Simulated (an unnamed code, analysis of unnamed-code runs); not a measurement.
# vanadium_Li (+1) in a 64-atom cell of LiCl (Fm-3m)

Aim: the structure, spin and electronic states of vanadium_Li in LiCl (Fm-3m) with charge +1. The model is a cell of 64 host atoms with 1 Li taken out and 1 V put in.

Program: the unnamed code. Level of theory: plane-wave PAW DFT, PBE; relaxation and single points of a defect supercell at fixed charge in a uniform background. Results are calculated unless marked as measured.

## Step 1: The starting structure

The cell holds 64 atoms: 31 Li, 32 Cl and 1 V. Cell: a = 10.296 Å, b = 10.296 Å, c = 10.296 Å, α = 90.0°, β = 90.0°, γ = 90.0°. It derives from LiCl (space group Fm-3m). Nearest the centre at fractional (0.500, 0.500, 0.500): V57 at 0.00 Å, Cl61 at 2.57 Å, Cl31 at 2.57 Å, Cl46 at 2.57 Å, Cl53 at 2.57 Å, Cl62 at 2.57 Å, Cl63 at 2.57 Å, Li27 at 3.64 Å. The cell carries charge +1.

Known beforehand: the electronic dielectric constant, 2.95, and the static one, 15.37, from a response run on this crystal (DFPT, PBE) at that run's own cell.

The cell's shortest repeat is 10.3 Å.

The run is spin-polarised, with the moment locked to 3 μB.

## Step 2: Relaxation, PBE

Each atom starts 0.05 Å or so off its site in a random direction: a symmetric start keeps its symmetry, and would miss off-centre moves and Jahn–Teller distortions. Forces are taken at the zone centre alone. The cell holds 1 electron fewer than the neutral one, with a uniform background that keeps it neutral on the whole. The moment is locked at 3 μB to get this spin state; other moments, where tried, are runs of their own.

qp1_M3.relax_smeared/input.yaml reads:

```yaml
crystal:
  lattice:
    - [10.29599411, 0.0, 0.0]
    - [0.0, 10.29599411, 0.0]
    - [0.0, 0.0, 10.29599411]
  atoms:
    - { symbol: Li, position: [0.0, 0.0, 0.0] }
    - { symbol: Li, position: [0.0, 0.25, 0.25] }
    - { symbol: Li, position: [0.25, 0.0, 0.25] }
    - { symbol: Li, position: [0.25, 0.25, 0.0] }
    - { symbol: Cl, position: [0.0, 0.0, 0.25] }
    - { symbol: Cl, position: [0.0, 0.25, 0.0] }
    - { symbol: Cl, position: [0.25, 0.0, 0.0] }
    - { symbol: Cl, position: [0.25, 0.25, 0.25] }
    - { symbol: Li, position: [0.0, 0.0, 0.5] }
    - { symbol: Li, position: [0.0, 0.25, 0.75] }
    - { symbol: Li, position: [0.25, 0.0, 0.75] }
    - { symbol: Li, position: [0.25, 0.25, 0.5] }
    - { symbol: Cl, position: [0.0, 0.0, 0.75] }
    - { symbol: Cl, position: [0.0, 0.25, 0.5] }
    - { symbol: Cl, position: [0.25, 0.0, 0.5] }
    - { symbol: Cl, position: [0.25, 0.25, 0.75] }
    - { symbol: Li, position: [0.0, 0.5, 0.0] }
    - { symbol: Li, position: [0.0, 0.75, 0.25] }
    - { symbol: Li, position: [0.25, 0.5, 0.25] }
    - { symbol: Li, position: [0.25, 0.75, 0.0] }
    - { symbol: Cl, position: [0.0, 0.5, 0.25] }
    - { symbol: Cl, position: [0.0, 0.75, 0.0] }
    - { symbol: Cl, position: [0.25, 0.5, 0.0] }
    - { symbol: Cl, position: [0.25, 0.75, 0.25] }
    - { symbol: Li, position: [0.0, 0.5, 0.5] }
    - { symbol: Li, position: [0.0, 0.75, 0.75] }
    - { symbol: Li, position: [0.25, 0.5, 0.75] }
    - { symbol: Li, position: [0.25, 0.75, 0.5] }
    - { symbol: Cl, position: [0.0, 0.5, 0.75] }
    - { symbol: Cl, position: [0.0, 0.75, 0.5] }
    - { symbol: Cl, position: [0.25, 0.5, 0.5] }
    - { symbol: Cl, position: [0.25, 0.75, 0.75] }
    - { symbol: Li, position: [0.5, 0.0, 0.0] }
    - { symbol: Li, position: [0.5, 0.25, 0.25] }
    - { symbol: Li, position: [0.75, 0.0, 0.25] }
    - { symbol: Li, position: [0.75, 0.25, 0.0] }
    - { symbol: Cl, position: [0.5, 0.0, 0.25] }
    - { symbol: Cl, position: [0.5, 0.25, 0.0] }
    - { symbol: Cl, position: [0.75, 0.0, 0.0] }
    - { symbol: Cl, position: [0.75, 0.25, 0.25] }
    - { symbol: Li, position: [0.5, 0.0, 0.5] }
    - { symbol: Li, position: [0.5, 0.25, 0.75] }
    - { symbol: Li, position: [0.75, 0.0, 0.75] }
    - { symbol: Li, position: [0.75, 0.25, 0.5] }
    - { symbol: Cl, position: [0.5, 0.0, 0.75] }
    - { symbol: Cl, position: [0.5, 0.25, 0.5] }
    - { symbol: Cl, position: [0.75, 0.0, 0.5] }
    - { symbol: Cl, position: [0.75, 0.25, 0.75] }
    - { symbol: Li, position: [0.5, 0.5, 0.0] }
    - { symbol: Li, position: [0.5, 0.75, 0.25] }
    - { symbol: Li, position: [0.75, 0.5, 0.25] }
    - { symbol: Li, position: [0.75, 0.75, 0.0] }
    - { symbol: Cl, position: [0.5, 0.5, 0.25] }
    - { symbol: Cl, position: [0.5, 0.75, 0.0] }
    - { symbol: Cl, position: [0.75, 0.5, 0.0] }
    - { symbol: Cl, position: [0.75, 0.75, 0.25] }
    - { symbol: V, position: [0.5, 0.5, 0.5], spin: 3.0 }
    - { symbol: Li, position: [0.5, 0.75, 0.75] }
    - { symbol: Li, position: [0.75, 0.5, 0.75] }
    - { symbol: Li, position: [0.75, 0.75, 0.5] }
    - { symbol: Cl, position: [0.5, 0.5, 0.75] }
    - { symbol: Cl, position: [0.5, 0.75, 0.5] }
    - { symbol: Cl, position: [0.75, 0.5, 0.5] }
    - { symbol: Cl, position: [0.75, 0.75, 0.75] }
  host:
    repeats: [2, 2, 2]
    atoms:
      - { symbol: Li, position: [0.0, 0.0, 0.0] }
      - { symbol: Li, position: [0.0, 0.5, 0.5] }
      # ... 6 more atoms of the perfect host
total_charge: 1
basis:
  ecutwfc: 420
  xc_grid: 2
hamiltonian:
  xc: pbe
kpoints:
  mp_grid: { grid: [1, 1, 1] }
magnetization:
  spin_polarized: true
  initial_magnetization: 3
  spin_locking: { lock_magnetization: hard }
scf:
  occupations: { method: fermi_dirac, width: 0.01 }
  max_iter: 80
output:
  forces: true
  charged_corrections:
    epsilon: 2.95
    static_epsilon: 15.37
    defect_position: [0.5, 0.5, 0.5]
relax:
  f_tol: 0.01
  max_steps: 80
  random_displacement: { amplitude: 0.05, seed: 9641 }
checkpoint:
  write: "../qp1_M3.relax_smeared.run"
  compress: false
  write_wavefunctions: true
  write_every: 100000
```

Started as:

```sh
dft run input.yaml --threads 4 --pin off --max-ram 7536MiB --backend cpu --events-out ev --progress --plain --runs-dir out
```

Numbers of over 12 decimals in the logs are rounded to 6 here.

The log of the run:

```text
[... repeated set-up lines and file paths are left out, and long positions are rounded to six places ...]
Engine: dft, aarch64-unknown-linux-gnu
Pseudopotentials: kind: paw
Pseudopotential: Li, paw, valence charge 3, recommended cutoff 420 eV (normal), Li.paw
Pseudopotential: Cl, paw, valence charge 7, recommended cutoff 420 eV (normal), Cl.paw
Pseudopotential: V, paw, valence charge 13, recommended cutoff 420 eV (normal), V.paw
Functional definition: PBE
  parameter kappa = 0.804
  parameter beta = 0.066725
  exchange = pbe_x(kappa = kappa, mu = beta*pi^2/3)
  correlation = pbe_c(beta = beta)
Crystal: 64 atoms, lattice volume = 1091.453 Å³
Basis set: ecut = 420 eV, 21367 PW (Γ), exchange–correlation on 144×144×144 points (8 copies of the dense FFT grid, shifted against one another)
Bands: 230, of which v1, the nominal top of the filled ones, is band 165 counted from 1 (164 counted from 0)
Symmetry: 1 space group operations
k-points: 1
Non-local potential: Li, projectors of the file, l = 0: 3, l = 1: 2, l = 2: 1
Non-local potential: Cl, projectors of the file, l = 0: 2, l = 1: 2, l = 2: 2
Non-local potential: V, projectors of the file, l = 0: 3, l = 1: 2, l = 2: 3, l = 3: 1
PAW form: soft (Blöchl's): semilocal exchange-correlation on the pseudo side does not see the compensation charge
PAW one-centre angular grid: Li, 110 points (default); XC on 64 Gauss nodes
PAW one-centre angular grid: Cl, 110 points (default); XC on 64 Gauss nodes
PAW one-centre angular grid: V, 590 points (default); XC on 64 Gauss nodes
Initial density: superposition of atomic densities (chi_scale 0.1, normalization cell, long waves kept (reshape's long-wave potential 0.31 eV rms))
Starting moments: Σ|m| = 3 μB on 1 of 64 sites
Initial wavefunctions: pseudopotential atomic-orbital guess
Functional: x = pbe(κ = 0.804, μ = 0.219515), c = pbe(β = 0.066725)
SCF iter   1: F=—  HF=-43924.821727 eV  |F-HF|=—  |Δ(HF+E_count)|=         —  Δρ=3.72e-2 (↑3.72e-2 ↓2.43e-2)  dr2=5.48e1  dr2_m=6.83e-1  M=3.000 μB ∫|m|=3.880 μB  β_m=0.30  ethr=3.10e-3  ⟨swp⟩=6.0  Hψ=1901  notcnv=0  defer=94
preconditioner: auto → Resta (q_TF=auto, 2.234 Å⁻¹)  ε∞=3.1  [insulator: Δε(μ)=0.240 eV  Ē_g=12.392 eV  σ=0.010 eV  W_gap=1.00  n_scr=202 (ndim 8)  ℏωp=18.1 eV  f_vac=0.000  D(μ)=0.00/eV (n_scr^D=0)  ε∞_Penn≈3.1]
spin=Collinear: Resta preconditioning applied to the charge; magnetization (m = ρ↑ − ρ↓) channel mixes plain (no charge-response kernel on spin).
SCF iter   2: F=—  HF=-43920.608932 eV  |F-HF|=—  |Δ(HF+E_count)|=    4.21e0  Δρ=1.30e-2 (↑1.30e-2 ↓1.14e-2)  dr2=5.44e0  dr2_m=1.45e-1  M=3.000 μB ∫|m|=3.392 μB  β_m=0.34  ethr=3.10e-3  ⟨swp⟩=3.0  Hψ=888  notcnv=0  defer=118
SCF iter   3: F=—  HF=-43919.926361 eV  |F-HF|=—  |Δ(HF+E_count)|=   6.83e-1  Δρ=8.16e-3 (↑8.16e-3 ↓6.96e-3)  dr2=1.68e0  dr2_m=7.92e-2  M=3.000 μB ∫|m|=3.314 μB  β_m=0.63  ethr=1.65e-3  ⟨swp⟩=3.0  Hψ=553  notcnv=0  defer=118
SCF iter   4: F=—  HF=-43919.864049 eV  |F-HF|=—  |Δ(HF+E_count)|=   6.23e-2  Δρ=2.77e-3 (↑2.77e-3 ↓1.22e-3)  dr2=2.28e-1  dr2_m=7.49e-3  M=3.000 μB ∫|m|=3.250 μB  β_m=0.73  ethr=5.11e-4  ⟨swp⟩=3.5  Hψ=847  notcnv=0  defer=118
SCF iter   5: F=—  HF=-43919.871527 eV  |F-HF|=—  |Δ(HF+E_count)|=         —  Δρ=4.24e-4 (↑3.48e-4 ↓4.24e-4)  dr2=1.07e-2  dr2_m=2.15e-4  M=3.000 μB ∫|m|=3.256 μB  β_m=0.73  ethr=6.93e-5  ⟨swp⟩=3.0  Hψ=879  notcnv=0  defer=118
SCF iter   6: F=—  HF=-43919.872670 eV  |F-HF|=—  |Δ(HF+E_count)|=   1.14e-3  Δρ=2.07e-4 (↑2.07e-4 ↓1.44e-4)  dr2=6.55e-4  dr2_m=1.66e-4  M=3.000 μB ∫|m|=3.258 μB  β_m=0.87  ethr=3.26e-6  ⟨swp⟩=2.5  Hψ=805  notcnv=0  defer=118
SCF iter   7: F=—  HF=-43919.873419 eV  |F-HF|=—  |Δ(HF+E_count)|=   7.49e-4  Δρ=4.68e-5 (↑4.68e-5 ↓4.08e-5)  dr2=1.19e-4  dr2_m=8.43e-7  M=3.000 μB ∫|m|=3.256 μB  β_m=0.90  ethr=1.99e-7  ⟨swp⟩=2.0  Hψ=836  notcnv=0  defer=118
SCF iter   8: F=—  HF=-43919.873418 eV  |F-HF|=—  |Δ(HF+E_count)|=   7.86e-7  Δρ=9.85e-6 (↑9.85e-6 ↓9.73e-6)  dr2=5.45e-6  dr2_m=7.93e-8  M=3.000 μB ∫|m|=3.256 μB  β_m=0.95  ethr=3.61e-8  ⟨swp⟩=2.0  Hψ=697  notcnv=0  defer=118
SCF iter   9: F=—  HF=-43919.873420 eV  |F-HF|=—  |Δ(HF+E_count)|=   2.34e-6  Δρ=2.57e-6 (↑2.57e-6 ↓1.76e-6)  dr2=2.03e-7  dr2_m=8.75e-9  M=3.000 μB ∫|m|=3.256 μB  β_m=0.85  ethr=1.66e-9  ⟨swp⟩=2.0  Hψ=765  notcnv=0  defer=118
SCF iter  10: F=-43919.873420 eV  HF=-43919.873420 eV  |F-HF|=6.29e-9  |Δ(HF+E_count)|=   2.91e-8  Δρ=5.15e-7 (↑5.15e-7 ↓4.54e-7)  dr2=1.65e-8  dr2_m=2.13e-10  M=3.000 μB ∫|m|=3.256 μB  ethr=6.18e-11  ⟨swp⟩=1.0  Hψ=1257  notcnv=0
SCF 1 converged in 10 iterations: F = -43919.873420 eV  dr2 = 1.65e-8
  greatest PAW one-centre occupation: 1.000 electrons in one spin orbital (limit 2), on the Li atom at site 34 (counted from 0), in its partial waves of l = 0
relax step   1: F+E_penalty+E_count = -43919.87342002 eV  Δ(F+E_penalty+E_count) = +0.000e0 eV  max|allowed force component| = 8.667e-1 eV/Å  Δτ_max = 0.0000 Å  (10 SCF iters, dr2 threshold 2.50e-6 eV, accepted)
[... the SCF cycles and remarks between the steps are left out from here to the last step ...]
relax step   2: F+E_penalty+E_count = -43920.34588593 eV  Δ(F+E_penalty+E_count) = -4.725e-1 eV  max|allowed force component| = 2.174e-1 eV/Å  Δτ_max = 0.1834 Å  (7 SCF iters, dr2 threshold 4.69e-5 eV, accepted)
relax step   3: F+E_penalty+E_count = -43920.45046807 eV  Δ(F+E_penalty+E_count) = -1.046e-1 eV  max|allowed force component| = 1.965e-2 eV/Å  Δτ_max = 0.0935 Å  (7 SCF iters, dr2 threshold 2.95e-6 eV, accepted)
SCF iter   1: F=—  HF=-43920.450042 eV  |F-HF|=—  |Δ(HF+E_count)|=         —  Δρ=2.69e-4 (↑2.69e-4 ↓2.67e-4)  dr2=2.06e-3  dr2_m=1.05e-5  M=3.000 μB ∫|m|=3.240 μB  β_m=0.65  ethr=5.49e-6  ⟨swp⟩=6.0  Hψ=1143  notcnv=0  defer=119
SCF iter   2: F=—  HF=-43920.451250 eV  |F-HF|=—  |Δ(HF+E_count)|=   1.21e-3  Δρ=1.05e-4 (↑1.05e-4 ↓1.04e-4)  dr2=3.04e-4  dr2_m=1.17e-6  M=3.000 μB ∫|m|=3.240 μB  β_m=0.65  ethr=6.26e-7  ⟨swp⟩=3.0  Hψ=835  notcnv=0  defer=119
SCF iter   3: F=—  HF=-43920.451317 eV  |F-HF|=—  |Δ(HF+E_count)|=   6.69e-5  Δρ=1.78e-5 (↑1.78e-5 ↓1.71e-5)  dr2=1.37e-5  dr2_m=1.11e-7  M=3.000 μB ∫|m|=3.240 μB  β_m=0.76  ethr=9.25e-8  ⟨swp⟩=1.5  Hψ=463  notcnv=0  defer=119
SCF iter   4: F=—  HF=-43920.451319 eV  |F-HF|=—  |Δ(HF+E_count)|=   2.74e-6  Δρ=5.17e-6 (↑5.17e-6 ↓4.41e-6)  dr2=6.50e-7  dr2_m=9.12e-9  M=3.000 μB ∫|m|=3.240 μB  β_m=0.80  ethr=4.16e-9  ⟨swp⟩=2.5  Hψ=754  notcnv=0  defer=119
SCF iter   5: F=—  HF=-43920.451320 eV  |F-HF|=—  |Δ(HF+E_count)|=   5.70e-7  Δρ=3.11e-6 (↑3.11e-6 ↓1.53e-6)  dr2=1.27e-7  dr2_m=1.43e-8  M=3.000 μB ∫|m|=3.240 μB  β_m=0.78  ethr=1.97e-10  ⟨swp⟩=2.5  Hψ=759  notcnv=0  defer=119
SCF iter   6: F=—  HF=-43920.451320 eV  |F-HF|=—  |Δ(HF+E_count)|=   9.61e-8  Δρ=3.00e-7 (↑2.93e-7 ↓3.00e-7)  dr2=4.62e-9  dr2_m=3.23e-11  M=3.000 μB ∫|m|=3.240 μB  β_m=0.89  ethr=3.86e-11  ⟨swp⟩=2.5  Hψ=757  notcnv=0  defer=119
SCF iter   7: F=-43920.451320 eV  HF=-43920.451320 eV  |F-HF|=1.16e-10  |Δ(HF+E_count)|=   7.23e-9  Δρ=1.02e-7 (↑9.79e-8 ↓1.02e-7)  dr2=6.16e-10  dr2_m=1.58e-11  M=3.000 μB ∫|m|=3.240 μB  ethr=1.40e-12  ⟨swp⟩=1.0  Hψ=1251  notcnv=0
SCF 4 converged in 7 iterations: F = -43920.451320 eV  dr2 = 6.16e-10
relax step   4: F+E_penalty+E_count = -43920.45131995 eV  Δ(F+E_penalty+E_count) = -8.519e-4 eV  max|allowed force component| = 1.534e-3 eV/Å  Δτ_max = 0.0120 Å  (7 SCF iters, accepted)
NSCF: frozen V_eff on 1 k-points
the search or the solves at the SCF's close may have found levels that the self-consistency loop had missed (the run counts none). By its estimate they hold under 1e-12 electrons; where the run keeps them, the occupations were computed again with them
the band table was solved once a step of the walk had ended and its energy, with any forces and stress, was formed, with the checks that follow a solve (2333 applications of the Hamiltonian). They found nothing against the state; [...]
SCF converged after 7 iterations
Stability checked in part: among states of this total moment the steps that led to this state did not find it unstable. No probe was made; neither looks for a lower state of another moment (fixed_total_moment; see scf.lower_state_search)
Magnetization: 3.0000 μB (166.0000 up, 163.0000 down)
Absolute magnetization: 3.2350 μB (∫|ρ↑−ρ↓|, with the PAW one-centre terms)
Spin contamination: 0.0117 ħ² per cell (⟨S²⟩ above its minimum at these occupations)
Per-site moments (μB) at R_I (Å): [(-4.724078561427307e-6, 1.066194), (4.7416960152212335e-6, 1.055023), (4.775967751341709e-6, 1.054934), [... 61 left out ...]
Free energy (F): -43920.451320 eV
Harris-Foulkes:  -43920.451320 eV  (|F-HF|=1.16e-10)
Internal energy: -43920.451320 eV  (E = F + TS)
E sigma→0 (E₀):  -43920.451320 eV
Fermi energy:    5.468186 (↑ 5.468186, ↓ 4.480117) eV
--- Per-component energies (eV) ---
  E_band       = -3492.256476
  E_kinetic    = 6180.269944
  E_local      = -12466.707714  (includes V_loc(G=0)·N_el)
  E_nonlocal   = -158.574830
  E_hartree    = 3986.811439
  E_xc         = -3905.364243
  E_vxc        = -4517.702031  (∫ρ·V_xc dr)
  E_paw        = -22869.670786  (= ΣΔE_a)
  E_vpaw       = -503.167158  (= ΣTr[D̂ρ^β])
  E_aug_tail   = 0.003453  (compensation charges beyond the density's cutoff)
  E_ewald      = -14687.218583
  E_smearing   = -0.000000  (= −TS)
  E_closure    = -0.000000  (closes the sum)
  E_deformation_potential = 11.445846  (in the stress; not in F)
  Σ components = -43920.451320   (vs F -43920.451320, Δ=0.00e0)
--- Forces (eV/Å), atoms counted from 1 ---
  atom   1  Li    -0.00009789    -0.00050186    -0.00079417
  atom   2  Li     0.00046150    -0.00004697     0.00034962
  [... 9 atoms left out ...]
  atom  12  Li     0.00000596    -0.00005253     0.00070828
  [... 18 atoms left out ...]
  atom  31  Cl    -0.00121432     0.00014900    -0.00021963
  [... 2 atoms left out ...]
  atom  34  Li     0.00022866    -0.00035703    -0.00010876
  [... 7 atoms left out ...]
  atom  42  Li    -0.00018932     0.00082131    -0.00029553
  [... 3 atoms left out ...]
  atom  46  Cl    -0.00019371    -0.00129291    -0.00003607
  [... 6 atoms left out ...]
  atom  53  Cl     0.00049141     0.00000924    -0.00153257
  [... 3 atoms left out ...]
  atom  57  V      0.00009671    -0.00019415     0.00019171
  [... 3 atoms left out ...]
  atom  61  Cl    -0.00026128     0.00005086     0.00119750
  atom  62  Cl    -0.00023985     0.00150578    -0.00007441
  atom  63  Cl     0.00120736     0.00005720    -0.00009121
  [... 1 atom left out ...]
  max |Σ_I F_I| component: 8.89e-5 eV/Å
--- Charged-cell corrections in eV (Makov–Payne, q = +1.000 e, ε = 15.370) ---
  F (periodic)     = -43920.451320  (uncorrected; the corrections below are reported, never added to it)
  E_corr1          = +0.129088  (monopole, q²α_M/2εL)
  F Makov-Payne    = -43920.322232  (F + E_corr1; no measured alignment; for a localised charge, not one spread in a band: unchecked)
  no potential alignment in this run, which stands beside a crystal: run the host's input off dft write-host-input, and read the two finished runs by dft place-levels (neither reads a slab, a wire or a sheet, whose cell leaves a vacuum)
--- Band table (eV) ---
  k-point 0 ↑: bands = ["-59.9785", "-41.8676", "-41.8676", "-41.8676", [... 222 left out ...] "11.8611", "11.8614", "11.8615", "11.8996"]
  k-point 0 ↓: bands = ["-57.4454", "-41.8683", "-41.8682", "-41.8682", [... 222 left out ...] "11.8648", "11.8651", "11.8652", "11.9102"]
--- Relaxed structure (4 steps of the walk, 4 accepted, 0 SCFs on fresh bases) ---
  F+E_penalty+E_count = -43920.45131995 eV   max|allowed force component| = 1.534e-3 eV/Å
  atoms:
    - { symbol: Li, position: [-0.000264, -1.3371355165365796e-5, 0.000285] }
    - { symbol: Li, position: [-0.000357, 0.248375, 0.248575] }
    [... 9 atoms left out ...]
    - { symbol: Li, position: [0.243856, 0.244059, 0.500065] }
    [... 18 atoms left out ...]
    - { symbol: Cl, position: [0.257947, 0.499898, 0.500180] }
    [... 2 atoms left out ...]
    - { symbol: Li, position: [0.499663, 0.244119, 0.244332] }
    [... 7 atoms left out ...]
    - { symbol: Li, position: [0.499733, 0.243953, 0.756064] }
    [... 3 atoms left out ...]
    - { symbol: Cl, position: [0.499724, 0.258153, 0.500184] }
    [... 6 atoms left out ...]
    - { symbol: Cl, position: [0.499680, 0.499921, 0.258421] }
    [... 3 atoms left out ...]
    - { symbol: V, position: [0.499704, 0.499915, 0.500179] }
    [... 3 atoms left out ...]
    - { symbol: Cl, position: [0.499741, 0.499911, 0.741943] }
    - { symbol: Cl, position: [0.499736, 0.741674, 0.500180] }
    - { symbol: Cl, position: [0.741475, 0.499924, 0.500193] }
    [... 1 atom left out ...]
```

Elapsed: 45 s, on 4 threads of Arm Neoverse V2, shared host; peak memory 1.7 GiB; 2.9 min of CPU time.

The steps of the relaxation:

| step | energy less that of the first step (eV) | largest force component (eV/Å) |
| --- | --- | --- |
| 1 | 0.0000 | 0.8667 |
| 2 | -0.4725 | 0.2174 |
| 3 | -0.5770 | 0.0197 |
| 4 | -0.5779 | 0.0015 |

The atoms that moved most (Å, from the sites as typed, ahead of the random displacement, the mean shift of all atoms taken out):

| atom | dx | dy | dz | length |
| --- | --- | --- | --- | --- |
| Li19 | -0.061 | 0.000 | -0.061 | 0.087 |
| Li42 | 0.000 | -0.061 | 0.061 | 0.086 |
| Li60 | 0.061 | 0.061 | 0.001 | 0.086 |
| Li50 | 0.000 | 0.061 | -0.060 | 0.085 |
| Li59 | 0.060 | 0.000 | 0.061 | 0.085 |
| Li12 | -0.060 | -0.060 | -0.001 | 0.085 |
| Li44 | 0.060 | -0.060 | 0.001 | 0.085 |
| Cl62 | 0.000 | -0.085 | 0.000 | 0.085 |

The largest force component ends at 0.0015 eV/Å, within the tolerance of 0.01 eV/Å. The energy fell by 0.58 eV, counted from the randomly displaced start.

Neighbours of V57 at the end:

| atom | distance (Å) |
| --- | --- |
| Cl31 | 2.489 |
| Cl53 | 2.489 |
| Cl62 | 2.489 |
| Cl46 | 2.489 |
| Cl61 | 2.489 |
| Cl63 | 2.489 |
| Li27 | 3.725 |
| Li28 | 3.725 |
| Li34 | 3.725 |
| Li51 | 3.725 |
| Li58 | 3.725 |
| Li44 | 3.725 |
| Li12 | 3.725 |
| Li50 | 3.726 |
| Li59 | 3.726 |
| Li60 | 3.726 |

(Continued in part 2 of 2.)

[Logs are printed without paths, hosts, clocks, repeated set-up lines and the standing remarks that a program may print on its own settings, such as how far it seeks lower states.]

[Hosts, paths, dates, database ids (printed as entryN), source tags and the programs' standing remarks are cut or masked in the printed files.]

[A defect's name tells the site on which it was built; relaxed atoms can leave that site.]

[For some hosts the program warned that the k-mesh of the response run may be too coarse for force constants and the static dielectric constant; such warnings are not shown here.]
